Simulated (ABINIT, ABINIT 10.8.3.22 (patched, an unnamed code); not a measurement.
# AlP (P6_3mc): changed settings of a GW run in ABINIT

A base run on AlP (P6_3mc), then changed inputs.

Calculated with ABINIT 10.8.3.22 (patched build); LDA and many-body steps on it, plane waves.

### Step 1. Set-up

It takes space group P6_3mc (No. 186, hexagonal). Conventional cell: a = 3.863 Å, b = 3.863 Å, c = 6.341 Å, α = 90.00°, β = 90.00°, γ = 120.00°. Nearest to Al lie 4 P at 2.37 to 2.38 Å. Nearest to P lie 4 Al at 2.37 to 2.38 Å. Farther neighbours are not listed.

The cell and positions are those that the Materials Project relaxed with its own functionals (PBE, PBE+U or r2SCAN), kept fixed. This is not the form that AlP usually takes at ambient conditions.

### Step 2. Screening, 3×3×2 mesh, 83 bands, screening to 114.3 eV

This step: ABINIT 10.8.3.22 (patched build); RPA screening on LDA, plane waves, norm-conserving pseudopotentials.

The RPA dielectric matrix is built and inverted for each q.

File run.abi:

```
acell 3*1.0 Angstrom
rprim 
  3.863482788917 0.000000000021 0.000000000000
  -1.931741394477 3.345874242275 0.000000000000
  0.000000000000 0.000000000000 6.341443150000
ntypat 2
znucl 13 15
natom 4
typat 1 1 2 2
xred 
  0.333333333333 0.666666666667 0.000069000000
  0.666666666667 0.333333333333 0.500069000000
  0.333333333333 0.666666666667 0.374931000000
  0.666666666667 0.333333333333 0.874931000000
pp_dirpath "pseudos"
pseudos "Al.upf, P.upf"
ecut 18
ngkpt 3 3 2
nshiftk 1
shiftk 0 0 0
kptopt 1
chksymbreak 0
istwfk *1
occopt 1
irdwfk 1
optdriver 3
nband 83
ecuteps 4.2
inclvkb 2
awtr 1
symchi 1
indata_prefix "in"
outdata_prefix "out"
tmpdata_prefix "tmp"
```

On the command line:

```bash
$ abinit run.abi > log
```

The program printed:

```text
.Version 10.8.3.22 of ABINIT. v10.8.2 released Aug 2026.

 Symmetries : space group P6_3 m c (#186); Bravais hP (primitive hexag.)
[... echo of the input left out ...]
== DATASET  1 ==================================================================
-   mpi_nproc: 1, omp_nthreads: -1 (-1 if OMP is not activated)

--- !DatasetInfo
iteration_state: {dtset: 1, }
dimensions: {natom: 4, nkpt: 6, mband: 83, nsppol: 1, nspinor: 1, nspden: 1, mpw: 2040, }
cutoff_energies: {ecut:  18.0, pawecutdg:  -1.0, }
electrons: {nelect:   1.60000000E+01, charge:   0.00000000E+00, occopt:   1.00000000E+00, tsmear:   1.00000000E-02, }

 SCREENING: Calculation of the susceptibility and dielectric matrices

 Based on a program developped by R.W. Godby, V. Olevano, G. Onida, and L. Reining.
 Incorporated in ABINIT by V. Olevano, G.-M. Rignanese, and M. Torrent.
.Using double precision arithmetic ; gwpc =  8

[... cell and pseudopotentials left out ...]
--------------------------------------------------------------------------------

 ==== K-mesh for the wavefunctions ====
 Number of points in the irreducible wedge :     6
[... list of points left out ...]
 Together with 12 symmetry operations and time-reversal symmetry
 yields    18 points in the full Brillouin Zone.

 ==== Q-mesh for the screening function ====
 Number of points in the irreducible wedge :     6
[... list of points left out ...]
 Together with 12 symmetry operations and time-reversal symmetry
 yields    18 points in the full Brillouin Zone.

 setmesh: FFT mesh size selected  =    18x   18x   36
          total number of points  =        11664

 vcoul_init : cutoff-mode = AUXILIARY_FUNCTION
 q-points for optical limit:   1
     1)      0.000010    0.000020    0.000030

- screening: taking advantage of time-reversal symmetry
- Maximum band index for partially occupied states nbvw = 8
- Remaining bands to be divided among processors   nbcw = 75
- Number of bands treated by each node ~75

 Number of electrons calculated from density =   16.0000; Expected =   16.0000
 average of density, n =  0.028923
 r_s =    2.0209
 omega_plasma =   16.4051 [eV]

 calculating chi0 at frequencies [eV] :
  1    0.000000E+00    0.000000E+00
  2    0.000000E+00    1.640510E+01

--------------------------------------------------------------------------------
  q-point number  1        q = ( 0.000000, 0.000000, 0.000000) [r.l.u.]
--------------------------------------------------------------------------------
[... chi0 elements left out ...]
 For q-point:  0.000010 0.000020 0.000030
  dielectric constant =  11.8394
  dielectric constant without local fields =  13.5567

  Average fulfillment of the sum rule on Im[epsilon] for q-point    1 :     76.22  [%]
[... wings left out ...]
  q-point number  2        q = ( 0.333333, 0.000000, 0.000000) [r.l.u.]
--------------------------------------------------------------------------------
[... chi0 elements left out ...]
  Average fulfillment of the sum rule on Im[epsilon] for q-point    2 :     80.37  [%]

 [... 4 further q-points ...]
```

The job ended after 15 s (1 MPI rank of Arm Neoverse V1, shared host; peak memory 0.16 GiB).

This step gave:

- ε∞ with local fields, on this mesh, along the program's q direction: 11.84
- the same without local fields: 13.56
- plasma frequency: 16.41 eV
- plane waves in the screening matrix: 245

Local fields lower ε∞ by 13 %. On a Γ-centred mesh this coarse the value itself is usually too large, while a short band sum pulls it down.

### Step 3. Base

The self-energy is evaluated for the states that the input lists, and the levels follow from it, in one-shot runs by the linearised quasiparticle equation.

This step: G0W0 on LDA, plane waves, norm-conserving pseudopotentials.

Changes to run.abi since step 2:

```diff
@@ -25,8 +25,17 @@
 irdwfk 1
-optdriver 3
+optdriver 4
 nband 83
+gwcalctyp 0
+ecutsigx 18
+symsigma 1
+nkptgw 2
+kptgw 
+  0.0000000000 0.0000000000 0.0000000000
+  0.3333333333 0.3333333333 0.0000000000
+bdgw 
+  7 10
+  6 11
 ecuteps 4.2
-inclvkb 2
-awtr 1
-symchi 1
+irdscr 1
+ppmodel 1
 indata_prefix "in"
```

On the command line:

```bash
$ abinit run.abi > log
```

The program printed:

```text
.Version 10.8.3.22 of ABINIT. v10.8.2 released Aug 2026.

 Symmetries : space group P6_3 m c (#186); Bravais hP (primitive hexag.)
[... echo of the input left out ...]
== DATASET  1 ==================================================================
-   mpi_nproc: 1, omp_nthreads: -1 (-1 if OMP is not activated)

--- !DatasetInfo
iteration_state: {dtset: 1, }
dimensions: {natom: 4, nkpt: 6, mband: 83, nsppol: 1, nspinor: 1, nspden: 1, mpw: 2040, }
cutoff_energies: {ecut:  18.0, pawecutdg:  -1.0, }
electrons: {nelect:   1.60000000E+01, charge:   0.00000000E+00, occopt:   1.00000000E+00, tsmear:   1.00000000E-02, }

 SIGMA: Calculation of the GW corrections

 Based on a program developped by R.W. Godby, V. Olevano, G. Onida, and L. Reining.
 Incorporated in ABINIT by V. Olevano, G.-M. Rignanese, and M. Torrent.
.Using double precision arithmetic ; gwpc =  8

[... cell and pseudopotentials left out ...]
--------------------------------------------------------------------------------

 ==== K-mesh for the wavefunctions ====
 Number of points in the irreducible wedge :     6
[... list of points left out ...]
 Together with 12 symmetry operations and time-reversal symmetry
 yields    18 points in the full Brillouin Zone.

 ==== Q-mesh for screening function ====
 Number of points in the irreducible wedge :     6
[... list of points left out ...]
 Together with 12 symmetry operations and time-reversal symmetry
 yields    18 points in the full Brillouin Zone.

 vcoul_init : cutoff-mode = AUXILIARY_FUNCTION
 q-points for optical limit:   1
     1)      0.000010    0.000020    0.000030
 setmesh: FFT mesh size selected  =    27x   27x   48
          total number of points  =        34992

 Number of electrons calculated from density =   16.0000; Expected =   16.0000
 average of density, n =  0.028923
 r_s =    2.0209
 omega_plasma =   16.4051 [eV]

 === KS Band Gaps ===
  >>>> For spin  1
   Minimum direct gap =   2.2566 [eV], located at k-point      :   0.0000  0.0000  0.0000
   Fundamental gap    =   2.1020 [eV], Top of valence bands at :   0.0000  0.0000  0.0000
                                       Bottom of conduction at :   0.3333  0.3333  0.0000
 SIGMA fundamental parameters:
 PLASMON POLE MODEL  1
 number of plane-waves for SigmaX                 1985
 number of plane-waves for SigmaC and W            245
 number of plane-waves for wavefunctions          1985
 number of bands                                    83
 number of independent spin polarizations            1
 number of spinorial components                      1
 number of k-points in IBZ                           6
 number of q-points in IBZ                           6
 number of symmetry operations                      12
 number of k-points in BZ                           18
 number of q-points in BZ                           18
 number of frequencies for dSigma/dE                 9
 frequency step for dSigma/dE [eV]                0.25
 number of omega for Sigma on real axis              0
 max omega for Sigma on real axis  [eV]           0.00
 zcut for avoiding poles [eV]                     0.10

 EPSILON^-1 parameters (SCR file):
 dimension of the eps^-1 matrix on file            245
 dimension of the eps^-1 matrix used               245
 number of plane-waves for wavefunctions          1985
 number of bands                                    83
 number of q-points in IBZ                           6
 number of frequencies                               2
 number of real frequencies                          1
 number of imag frequencies                          1

 matrix elements of self-energy operator (all in [eV])

 Perturbative Calculation

--- !SelfEnergy_ee
iteration_state: {dtset: 1, }
kpoint     : [   0.000,    0.000,    0.000, ]
spin       : 1
KS_gap     :    2.257
QP_gap     :    3.175
Delta_QP_KS:    0.919
data: !SigmaeeData |
     Band     E0 <VxcDFT>   SigX SigC(E0)      Z dSigC/dE  Sig(E)    E-E0       E
        7   4.125 -11.863 -14.118   1.771   0.768  -0.302 -12.235  -0.372   3.753
        8   4.125 -11.863 -14.118   1.771   0.768  -0.302 -12.235  -0.372   3.753
        9   6.382  -9.607  -5.102  -3.809   0.785  -0.273  -9.060   0.547   6.929
       10   7.173 -10.176  -5.506  -3.994   0.781  -0.280  -9.647   0.528   7.701

--- !SelfEnergy_ee
iteration_state: {dtset: 1, }
kpoint     : [   0.333,    0.333,    0.000, ]
spin       : 1
KS_gap     :    4.560
QP_gap     :    5.433
Delta_QP_KS:    0.873
data: !SigmaeeData |
     Band     E0 <VxcDFT>   SigX SigC(E0)      Z dSigC/dE  Sig(E)    E-E0       E
        6   1.501 -10.566 -13.352   2.259   0.757  -0.320 -10.965  -0.400   1.101
        7   1.501 -10.566 -13.352   2.259   0.757  -0.320 -10.965  -0.400   1.101
        8   1.667 -10.640 -13.428   2.203   0.758  -0.319 -11.083  -0.444   1.224
        9   6.227  -8.291  -4.201  -3.552   0.798  -0.254  -7.861   0.429   6.657
       10  10.133 -10.702  -5.455  -4.453   0.765  -0.307 -10.095   0.607  10.740
       11  10.133 -10.702  -5.455  -4.453   0.765  -0.307 -10.095   0.607  10.740

== END DATASET(S) ==============================================================
================================================================================

 -outvars: echo values of variables after computation  --------
           etotal      0.0000000000E+00
            nband          83
             nkpt           6
          spgroup         186
 [... the other variables as echoed above ...]

 Calculation completed.
```

Wall time 19 s (1 MPI rank); peak memory 0.18 GiB.

This step gave:

```
G0W0 gap on the points computed              : 2.904 eV
starting gap on the mesh                     : 2.102 eV
k of the valence top                         : 0, 0, 0
k of the conduction bottom                   : 0.3333, 0.3333, 0
Z at the valence top                         : 0.768
Z at the conduction bottom                   : 0.798
least direct G0W0 gap on the computed points : 3.176 eV
```

The gap on the mesh goes from 2.10 eV to 2.90 eV, a correction of +0.80 eV.

### Step 4. No symmetry in the self-energy

Changes to run.abi since step 3:

```diff
@@ -29,3 +29,3 @@
 ecutsigx 18
-symsigma 1
+symsigma 0
 nkptgw 2
```

On the command line:

```bash
$ abinit run.abi > log
```

The program printed:

```text
.Version 10.8.3.22 of ABINIT. v10.8.2 released Aug 2026.

 Symmetries : space group P6_3 m c (#186); Bravais hP (primitive hexag.)
[... echo of the input left out ...]
== DATASET  1 ==================================================================
-   mpi_nproc: 1, omp_nthreads: -1 (-1 if OMP is not activated)

--- !DatasetInfo
iteration_state: {dtset: 1, }
dimensions: {natom: 4, nkpt: 6, mband: 83, nsppol: 1, nspinor: 1, nspden: 1, mpw: 2040, }
cutoff_energies: {ecut:  18.0, pawecutdg:  -1.0, }
electrons: {nelect:   1.60000000E+01, charge:   0.00000000E+00, occopt:   1.00000000E+00, tsmear:   1.00000000E-02, }

 SIGMA: Calculation of the GW corrections

 Based on a program developped by R.W. Godby, V. Olevano, G. Onida, and L. Reining.
 Incorporated in ABINIT by V. Olevano, G.-M. Rignanese, and M. Torrent.
.Using double precision arithmetic ; gwpc =  8

[... cell and pseudopotentials left out ...]
--------------------------------------------------------------------------------

 ==== K-mesh for the wavefunctions ====
 Number of points in the irreducible wedge :     6
[... list of points left out ...]
 Together with 12 symmetry operations and time-reversal symmetry
 yields    18 points in the full Brillouin Zone.

 ==== Q-mesh for screening function ====
 Number of points in the irreducible wedge :     6
[... list of points left out ...]
 Together with 12 symmetry operations and time-reversal symmetry
 yields    18 points in the full Brillouin Zone.

 vcoul_init : cutoff-mode = AUXILIARY_FUNCTION
 q-points for optical limit:   1
     1)      0.000010    0.000020    0.000030
 setmesh: FFT mesh size selected  =    27x   27x   48
          total number of points  =        34992

 Number of electrons calculated from density =   16.0000; Expected =   16.0000
[...]
number of omega for Sigma on real axis              0
 max omega for Sigma on real axis  [eV]           0.00
 zcut for avoiding poles [eV]                     0.10

 EPSILON^-1 parameters (SCR file):
 dimension of the eps^-1 matrix on file            245
 dimension of the eps^-1 matrix used               245
 number of plane-waves for wavefunctions          1985
 number of bands                                    83
 number of q-points in IBZ                           6
 number of frequencies                               2
 number of real frequencies                          1
 number of imag frequencies                          1

 matrix elements of self-energy operator (all in [eV])

 Perturbative Calculation

--- !SelfEnergy_ee
iteration_state: {dtset: 1, }
kpoint     : [   0.000,    0.000,    0.000, ]
spin       : 1
KS_gap     :    2.257
QP_gap     :    3.175
Delta_QP_KS:    0.919
data: !SigmaeeData |
     Band     E0 <VxcDFT>   SigX SigC(E0)      Z dSigC/dE  Sig(E)    E-E0       E
        7   4.125 -11.863 -14.118   1.771   0.768  -0.302 -12.235  -0.372   3.753
        8   4.125 -11.863 -14.118   1.771   0.768  -0.302 -12.235  -0.372   3.753
        9   6.382  -9.607  -5.102  -3.809   0.785  -0.273  -9.060   0.547   6.929
[...]
--- !SelfEnergy_ee
iteration_state: {dtset: 1, }
kpoint     : [   0.333,    0.333,    0.000, ]
spin       : 1
KS_gap     :    4.560
QP_gap     :    5.433
Delta_QP_KS:    0.873
data: !SigmaeeData |
     Band     E0 <VxcDFT>   SigX SigC(E0)      Z dSigC/dE  Sig(E)    E-E0       E
[...]
10  10.133 -10.702  -5.455  -4.453   0.765  -0.307 -10.094   0.607  10.741
       11  10.133 -10.702  -5.455  -4.453   0.765  -0.308 -10.095   0.607  10.740

== END DATASET(S) ==============================================================
================================================================================

 -outvars: echo values of variables after computation  --------
           etotal      0.0000000000E+00
            nband          83
             nkpt           6
          spgroup         186
 [... the other variables as echoed above ...]

 Calculation completed.
```

Wall time 44 s (1 MPI rank); peak memory 0.18 GiB.

This step gave:

| Item | Value |
| --- | --- |
| G0W0 gap on the points computed | 2.904 eV |
| starting gap on the mesh | 2.102 eV |
| k of the valence top | 0, 0, 0 |
| k of the conduction bottom | 0.3333, 0.3333, 0 |
| Z at the valence top | 0.768 |
| Z at the conduction bottom | 0.798 |
| least direct G0W0 gap on the computed points | 3.176 eV |

Against G0W0 in ABINIT (3×3×2 mesh, 83 bands, screening to 114.3 eV, Godby-Needs plasmon pole), the gap moves by +0.000 eV.

### Step 5. Contour deformation on a plasmon-pole file

Changes to run.abi since step 4:

```diff
@@ -27,5 +27,5 @@
 nband 83
-gwcalctyp 0
+gwcalctyp 2
 ecutsigx 18
-symsigma 0
+symsigma 1
 nkptgw 2
@@ -39,3 +39,2 @@
 irdscr 1
-ppmodel 1
 indata_prefix "in"
```

On the command line:

```bash
$ abinit run.abi > log
```

The program printed:

```text
.Version 10.8.3.22 of ABINIT. v10.8.2 released Aug 2026.

 Symmetries : space group P6_3 m c (#186); Bravais hP (primitive hexag.)
================================================================================
 Values of the parameters that define the memory need of the present run
     intxc =       0    ionmov =       0      iscf =       7    lmnmax =       6
     lnmax =       6     mgfft =      48  mpssoang =       3    mqgrid =    3001
     natom =       4  nloc_mem =       1    nspden =       1   nspinor =       1
    nsppol =       1      nsym =      12    n1xccc =    2501    ntypat =       2
    occopt =       1   xclevel =       1
-    mband =          83        mffmem =           1         mkmem =           6
       mpw =        2040          nfft =       43200          nkpt =           6
================================================================================
  Rough estimation (10% accuracy) of disk space for files :
================================================================================

--------------------------------------------------------------------------------
------------- Echo of variables that govern the present computation ------------
--------------------------------------------------------------------------------
 -outvars: echo values of preprocessed input variables --------
            acell      1.8897261259E+00  1.8897261259E+00  1.8897261259E+00 Bohr

             bdgw           7      10       6      11
      chksymbreak           0
             ecut      1.80000000E+01 Hartree
          ecuteps      4.20000000E+00 Hartree
         ecutsigx      1.80000000E+01 Hartree
          ecutwfn      1.80000000E+01 Hartree
-          fftalg         112
        gwcalctyp           2
           irdscr           1
[...]
1)      0.000010    0.000020    0.000030
 setmesh: FFT mesh size selected  =    27x   27x   48
          total number of points  =        34992

 Number of electrons calculated from density =   16.0000; Expected =   16.0000
 average of density, n =  0.028923
 r_s =    2.0209
 omega_plasma =   16.4051 [eV]

 === KS Band Gaps ===
  >>>> For spin  1
   Minimum direct gap =   2.2566 [eV], located at k-point      :   0.0000  0.0000  0.0000
   Fundamental gap    =   2.1020 [eV], Top of valence bands at :   0.0000  0.0000  0.0000
                                       Bottom of conduction at :   0.3333  0.3333  0.0000
 SIGMA fundamental parameters:
 CONTOUR DEFORMATION
 number of plane-waves for SigmaX                 1985
 number of plane-waves for SigmaC and W            245
 number of plane-waves for wavefunctions          1985
 number of bands                                    83
 number of independent spin polarizations            1
 number of spinorial components                      1
 number of k-points in IBZ                           6
 number of q-points in IBZ                           6
 number of symmetry operations                      12
 number of k-points in BZ                           18
 number of q-points in BZ                           18
 number of frequencies for dSigma/dE                 9
 frequency step for dSigma/dE [eV]                0.25
 number of omega for Sigma on real axis              0
 max omega for Sigma on real axis  [eV]           0.00
 zcut for avoiding poles [eV]                     0.10

 EPSILON^-1 parameters (SCR file):
 dimension of the eps^-1 matrix on file            245
 dimension of the eps^-1 matrix used               245
 number of plane-waves for wavefunctions          1985
 number of bands                                    83
 number of q-points in IBZ                           6
 number of frequencies                               2
 number of real frequencies                          1
 number of imag frequencies                          1

 matrix elements of self-energy operator (all in [eV])

 Perturbative Calculation

--- !ERROR
message: |
    Fatal error

--- from the log ---
Fatal error
```

Elapsed: 2.1 s, on 1 MPI rank; peak memory 0.12 GiB.

The run stopped with an error after 2.1 s.

The fault put into this input: contour deformation on a plasmon-pole file.

### Step 6. The runs together

Times are wall times on 1 MPI rank of Arm Neoverse V1, shared host, good to a factor of about two. A run's time includes the screening step that it read.

| run | mesh | bands | screening cutoff (eV) | DFT gap (eV) | gap on the mesh (eV) | direct (eV) | ε∞ used | time |
| --- | --- | --- | --- | --- | --- | --- | --- | --- |
| base | 3×3×2 | 83 | 114.3 | 2.102 | 2.904 | 3.176 | 11.84 | 34 s |
| no symmetry in the self-energy | 3×3×2 | 83 | 114.3 | 2.102 | 2.904 | 3.176 | 11.84 | 59 s |

### Step 7. Outcome

```yaml
base: 2.904 eV
no_symmetry_in_the_self_energy: 2.904 eV
known_limits: not at the basis limit; coarse k mesh
```

**Reading.** No symmetry in the self-energy: no change against base (keys changed: symsigma). Bands and cutoff are finite, so the gap is not at the basis limit. The miss can reach some tenths of an eV and take either sign; the mesh is an error of its own. In the G0W0 runs levels were corrected at 2 k points alone, so a gap called «on the mesh» is the least over those, and an edge elsewhere would be missed. A denser mesh or path gives a starting gap of 1.81 eV: the GW mesh misses a band edge, so its gaps are not the fundamental one. The 3×3×2 mesh is coarse for this cell, which bears on the long-range parts of exchange and screening.

[Paths, hosts, dates, memory and timing lines, banners, echoed tables and standing remarks are left out of the program output.]

[Logs are printed without paths, hosts, clocks, repeated set-up lines and the standing remarks that a program may print on its own settings, such as how far it seeks lower states.]

[Runs of the session that timed out or met a known fault of the program may be left out.]

[Hosts, paths, dates, database ids (printed as entryN), source tags and the programs' standing remarks are cut or masked in the printed files.]

[G0W0 gaps are taken among the corrected bands and points alone; a level outside them can change the order at an edge.]

[Where the unnamed code stands beside ABINIT at settings called matched, ABINIT's density can come from a denser mesh and the files from another edition; pairs whose starting gaps differed by over 0.03 eV were left out, so agreement reads better than it is.]
